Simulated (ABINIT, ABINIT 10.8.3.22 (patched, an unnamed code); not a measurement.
# How the form of the self-energy moves the gap of Diamond (Fd-3m, 2 atoms a cell)

Aim: compare treatments of exchange, screening and correlation for the gap of Diamond (Fd-3m, 2 atoms a cell).

Main program and level: ABINIT 10.8.3.22 (patched build); LDA and many-body steps on it, plane waves.

**What was measured.**

- Gap 5.5 eV: band gap, experimental literature value; bulk crystal (quoted in “Fermi level pinning by defects can explain the large reported carbon 1s binding energy variations in diamond”, 2019, arxiv:1902.02958).

- Gap 5.47 eV: experimental band gap used as input; bulk crystal (quoted in “Enhanced Electron Emission Performance and Air‐Surface Stability in ScO‐Terminated Diamond for Thermionic Energy Converters”, 2024, pmc:11600692).

Report form: the programs' logs are mostly left out.

## 1. The structure

The structure is cubic, space group Fd-3m (No. 227). Conventional cell: a = 3.567 Å, b = 3.567 Å, c = 3.567 Å, α = 90.00°, β = 90.00°, γ = 90.00°. C has 4 C at 1.54 Å nearest.

The cell and positions come from the Crystallography Open Database and are kept as given unless a step says otherwise.

## 2. Empty states on the mesh, 6×6×6 mesh, 82 bands

This step: ABINIT 10.8.3.22 (patched build); DFT, LDA, plane waves, norm-conserving pseudopotentials.

The sums over transitions need many empty states on a uniform mesh; this step solves for them.

The input, run.abi:

```
acell 3*1.0 Angstrom
rprim 
  -0.000000000000 1.783370000000 1.783370000000
  1.783370000000 -0.000000000000 1.783370000000
  1.783370000000 1.783370000000 0.000000000000
ntypat 1
znucl 6
natom 2
typat 1 1
xred 
  -0.000000000000 0.000000000000 0.000000000000
  0.250000000000 0.250000000000 0.250000000000
pp_dirpath "pseudos"
pseudos "C.upf"
ecut 37
ngkpt 6 6 6
nshiftk 1
shiftk 0 0 0
kptopt 1
chksymbreak 0
iscf -2
irdden 1
istwfk *1
nband 82
nbdbuf 6
tolwfr 1e-09
nstep 60
prtvol 0
indata_prefix "in"
outdata_prefix "out"
tmpdata_prefix "tmp"
```

Command:

```
> abinit run.abi > log
```

The job ended after 17 s (1 MPI rank of Arm Neoverse V2, shared host; peak memory 0.07 GiB).

This step gave:

```
gap                                                           : 4.162 eV
k of the valence top                                          : 0, 0, 0
k of the conduction bottom                                    : 0.3333, 0.3333, 0
least direct gap                                              : 5.561 eV
k points computed                                             : 16
lowest point of the top converged band, above the valence top : 175.9665 eV
```

On this mesh the gap is 4.162 eV.

The density comes from a self-consistent run that is not shown.

## 3. Screening, 6×6×6 mesh, 33 bands, screening to 141.5 eV

The RPA dielectric matrix is built and inverted for each q.

This step: RPA screening on LDA, plane waves, norm-conserving pseudopotentials.

Changes to run.abi since step 2:

```diff
@@ -20,10 +20,11 @@
 chksymbreak 0
-iscf -2
-irdden 1
 istwfk *1
-nband 82
-nbdbuf 6
-tolwfr 1e-09
-nstep 60
-prtvol 0
+occopt 1
+irdwfk 1
+optdriver 3
+nband 33
+ecuteps 5.2
+inclvkb 2
+awtr 1
+symchi 1
 indata_prefix "in"
```

Command:

```
> abinit run.abi > log
```

The job ended after 12 s (1 MPI rank; peak memory 0.13 GiB).

Numbers from this step:

| Quantity | Value |
| --- | --- |
| ε∞ with local fields, on this mesh, along the program's q direction | 5.847 |
| the same without local fields | 6.223 |
| plasma frequency | 31.18 eV |
| plane waves in the screening matrix | 51 |

Local fields lower ε∞ by 6 %. On a Γ-centred mesh this coarse the value itself is usually too large, while a short band sum pulls it down.

## 4. G0W0, Godby-Needs plasmon pole

The self-energy is evaluated for the states that the input lists, and the levels follow from it, in one-shot runs by the linearised quasiparticle equation.

This step: G0W0 on LDA, plane waves, norm-conserving pseudopotentials.

Changes to run.abi since step 3:

```diff
@@ -23,8 +23,17 @@
 irdwfk 1
-optdriver 3
+optdriver 4
 nband 33
+gwcalctyp 0
+ecutsigx 37
+symsigma 1
+nkptgw 2
+kptgw 
+  0.0000000000 0.0000000000 0.0000000000
+  0.3333333333 0.3333333333 0.0000000000
+bdgw 
+  2 7
+  3 6
 ecuteps 5.2
-inclvkb 2
-awtr 1
-symchi 1
+irdscr 1
+ppmodel 1
 indata_prefix "in"
```

Command:

```
> abinit run.abi > log
```

The job ended after 2.7 s (1 MPI rank; peak memory 0.14 GiB).

Numbers from this step:

- G0W0 gap on the points computed: 5.519 eV
- starting gap on the mesh: 4.162 eV
- k of the valence top: 0, 0, 0
- k of the conduction bottom: 0.3333, 0.3333, 0
- Z at the valence top: 0.832
- Z at the conduction bottom: 0.841
- least direct G0W0 gap on the computed points: 7.289 eV

The gap on the mesh goes from 4.16 eV to 5.52 eV, a correction of +1.36 eV.

## 5. G0W0, Engel-Farid plasmon pole

Changes to run.abi since step 4:

```diff
@@ -37,3 +37,3 @@
 irdscr 1
-ppmodel 1
+ppmodel 4
 indata_prefix "in"
```

Command:

```
> abinit run.abi > log
```

The job ended after 2.1 s (1 MPI rank; peak memory 0.14 GiB).

This step gave:

```
G0W0 gap on the points computed              : 5.578 eV
starting gap on the mesh                     : 4.162 eV
k of the valence top                         : 0, 0, 0
k of the conduction bottom                   : 0.3333, 0.3333, 0
Z at the valence top                         : 0.843
Z at the conduction bottom                   : 0.853
least direct G0W0 gap on the computed points : 7.368 eV
```

Against G0W0 in ABINIT (6×6×6 mesh, 33 bands, screening to 141.5 eV, Godby-Needs plasmon pole), the gap moves by +0.059 eV.

## 6. G0W0, von der Linden-Horsch plasmon pole

Changes to run.abi since step 5:

```diff
@@ -37,3 +37,3 @@
 irdscr 1
-ppmodel 4
+ppmodel 3
 indata_prefix "in"
```

Command:

```
> abinit run.abi > log
```

Elapsed: 2.1 s, on 1 MPI rank; peak memory 0.14 GiB.

Numbers from this step:

```yaml
g0w0_gap_on_the_points_computed: 5.541 eV
starting_gap_on_the_mesh: 4.162 eV
k_of_the_valence_top: 0, 0, 0
k_of_the_conduction_bottom: 0.3333, 0.3333, 0
least_direct_g0w0_gap_on_the_computed_points: 7.357 eV
```

Against G0W0 in ABINIT (6×6×6 mesh, 33 bands, screening to 141.5 eV, Godby-Needs plasmon pole), the gap moves by +0.022 eV.

## 7. One-shot COHSEX

This step: one-shot COHSEX on LDA, plane waves, norm-conserving pseudopotentials.

Changes to run.abi since step 6:

```diff
@@ -25,3 +25,3 @@
 nband 33
-gwcalctyp 0
+gwcalctyp 7
 ecutsigx 37
@@ -37,3 +37,2 @@
 irdscr 1
-ppmodel 3
 indata_prefix "in"
```

Command:

```
> abinit run.abi > log
```

The job ended after 1.4 s (1 MPI rank; peak memory 0.13 GiB).

This step gave:

* quasiparticle gap on the points computed: 6.324 eV
* starting gap on the mesh: 4.162 eV
* k of the valence top: 0, 0, 0
* k of the conduction bottom: 0.3333, 0.3333, 0
* least direct quasiparticle gap on the computed points: 7.904 eV

Against G0W0 in ABINIT (6×6×6 mesh, 33 bands, screening to 141.5 eV, Godby-Needs plasmon pole), the gap moves by +0.805 eV.

## 8. One-shot Hartree-Fock

This step: one-shot Hartree-Fock on LDA, plane waves, norm-conserving pseudopotentials.

Changes to run.abi since step 7:

```diff
@@ -24,4 +24,4 @@
 optdriver 4
-nband 33
-gwcalctyp 7
+nband 8
+gwcalctyp 5
 ecutsigx 37
@@ -35,4 +35,4 @@
   3 6
-ecuteps 5.2
-irdscr 1
+ixc_sigma 40
+fftgw 31
 indata_prefix "in"
```

Command:

```
> abinit run.abi > log
```

Run time: 1.3 s. Hardware: 1 MPI rank; peak memory 0.13 GiB.

This step gave:

* quasiparticle gap on the points computed: 12.25 eV
* starting gap on the mesh: 4.162 eV
* k of the valence top: 0, 0, 0
* k of the conduction bottom: 0.3333, 0.3333, 0
* least direct quasiparticle gap on the computed points: 14.18 eV

Against G0W0 in ABINIT (6×6×6 mesh, 33 bands, screening to 141.5 eV, Godby-Needs plasmon pole), the gap moves by +6.731 eV.

## 9. Screening, 6×6×6 mesh, 33 bands, screening to 141.5 eV

This step: RPA screening on LDA, plane waves, norm-conserving pseudopotentials.

Changes to run.abi since step 8:

```diff
@@ -23,16 +23,14 @@
 irdwfk 1
-optdriver 4
-nband 8
-gwcalctyp 5
-ecutsigx 37
-symsigma 1
-nkptgw 2
-kptgw 
-  0.0000000000 0.0000000000 0.0000000000
-  0.3333333333 0.3333333333 0.0000000000
-bdgw 
-  2 7
-  3 6
-ixc_sigma 40
-fftgw 31
+optdriver 3
+nband 33
+ecuteps 5.2
+inclvkb 2
+awtr 1
+symchi 1
+gwcalctyp 2
+nfreqre 16
+freqremax 40 eV
+nfreqim 8
+spmeth 1
+nomegasf 120
 indata_prefix "in"
```

Command:

```
> abinit run.abi > log
```

Wall time 14 s (1 MPI rank); peak memory 0.14 GiB.

Numbers from this step:

* ε∞ with local fields, on this mesh, along the program's q direction: 5.861
* the same without local fields: 6.239
* plasma frequency: 31.18 eV
* plane waves in the screening matrix: 51

## 10. G0W0, contour deformation

This step: G0W0 on LDA, plane waves, norm-conserving pseudopotentials.

Changes to run.abi since step 9:

```diff
@@ -23,14 +23,16 @@
 irdwfk 1
-optdriver 3
+optdriver 4
 nband 33
+gwcalctyp 2
+ecutsigx 37
+symsigma 1
+nkptgw 2
+kptgw 
+  0.0000000000 0.0000000000 0.0000000000
+  0.3333333333 0.3333333333 0.0000000000
+bdgw 
+  2 7
+  3 6
 ecuteps 5.2
-inclvkb 2
-awtr 1
-symchi 1
-gwcalctyp 2
-nfreqre 16
-freqremax 40 eV
-nfreqim 8
-spmeth 1
-nomegasf 120
+irdscr 1
 indata_prefix "in"
```

Command:

```
> abinit run.abi > log
```

Elapsed: 2.4 s, on 1 MPI rank; peak memory 0.15 GiB.

Numbers from this step:

```
G0W0 gap on the points computed              : 5.538 eV
starting gap on the mesh                     : 4.162 eV
k of the valence top                         : 0, 0, 0
k of the conduction bottom                   : 0.3333, 0.3333, 0
least direct G0W0 gap on the computed points : 7.300 eV
```

Against G0W0 in ABINIT (6×6×6 mesh, 33 bands, screening to 141.5 eV, Godby-Needs plasmon pole), the gap moves by +0.019 eV.

## 11. Side by side

Times are wall times on 1 MPI rank of Arm Neoverse V2, shared host, good to a factor of about two. A run's time includes the screening step that it read.

| run | mesh | bands | screening cutoff (eV) | DFT gap (eV) | gap on the mesh (eV) | direct (eV) | ε∞ used | time |
| --- | --- | --- | --- | --- | --- | --- | --- | --- |
| G0W0, Godby-Needs plasmon pole | 6×6×6 | 33 | 141.5 | 4.162 | 5.519 | 7.289 | 5.85 | 15 s |
| G0W0, Engel-Farid plasmon pole | 6×6×6 | 33 | 141.5 | 4.162 | 5.578 | 7.368 | 5.85 | 14 s |
| G0W0, von der Linden-Horsch plasmon pole | 6×6×6 | 33 | 141.5 | 4.162 | 5.541 | 7.357 | 5.85 | 14 s |
| one-shot COHSEX | 6×6×6 | 33 | 141.5 | 4.162 | 6.324 | 7.904 | 5.85 | 13 s |
| one-shot Hartree-Fock | 6×6×6 | - | - | 4.162 | 12.250 | 14.181 | - | 1.3 s |
| G0W0, contour deformation | 6×6×6 | 33 | 141.5 | 4.162 | 5.538 | 7.300 | 5.86 | 17 s |

## 12. Results

```json
{
 "G0W0, Godby-Needs plasmon pole": "5.519 eV",
 "G0W0, Engel-Farid plasmon pole": "5.578 eV",
 "G0W0, von der Linden-Horsch plasmon pole": "5.541 eV",
 "one-shot COHSEX": "6.324 eV",
 "one-shot Hartree-Fock": "12.250 eV",
 "G0W0, contour deformation": "5.538 eV",
 "known limits": "not at the basis limit; coarse k mesh"
}
```

What this shows: G0W0, Engel-Farid plasmon pole: +0.059 eV against G0W0, Godby-Needs plasmon pole. G0W0, von der Linden-Horsch plasmon pole: +0.022 eV against G0W0, Godby-Needs plasmon pole. One-shot COHSEX: +0.805 eV against G0W0, Godby-Needs plasmon pole. One-shot Hartree-Fock: +6.731 eV against G0W0, Godby-Needs plasmon pole. G0W0, contour deformation: +0.019 eV against G0W0, Godby-Needs plasmon pole. Bare exchange alone opens the gap to 12.25 eV; against G0W0, correlation takes back 6.73 eV. Static COHSEX lies above G0W0: it lacks the factor Z and overstates the Coulomb hole of the filled states. Against experiment, by G0W0, Godby-Needs plasmon pole: the gap of 5.52 eV lies +0.02 eV from the measured 5.5 eV (kind not stated, quoted 2019); the gap of 5.52 eV lies +0.05 eV from the measured 5.47 eV (kind not stated, quoted 2024). These are gaps on the mesh, at modest bands and cutoff. The calculation has static nuclei and no excitons; a measured gap holds zero-point and thermal motion, which mostly lowers it. Bands and cutoff are finite, so the gap is not at the basis limit. The miss can reach some tenths of an eV and take either sign; the mesh is an error of its own. In the G0W0 runs levels were corrected at 2 k points alone, so a gap called «on the mesh» is the least over those, and an edge elsewhere would be missed. The 6×6×6 mesh is coarse for this cell, which bears on the long-range parts of exchange and screening.

[Paths, hosts, dates, memory and timing lines, banners, echoed tables and standing remarks are left out of the program output.]

[Logs are printed without paths, hosts, clocks, repeated set-up lines and the standing remarks that a program may print on its own settings, such as how far it seeks lower states.]

[Runs of the session that timed out or met a known fault of the program may be left out.]

[Hosts, paths, dates, database ids (printed as entryN), source tags and the programs' standing remarks are cut or masked in the printed files.]

[G0W0 gaps are taken among the corrected bands and points alone; a level outside them can change the order at an edge.]

[Where the unnamed code stands beside ABINIT at settings called matched, ABINIT's density can come from a denser mesh and the files from another edition; pairs whose starting gaps differed by over 0.03 eV were left out, so agreement reads better than it is.]
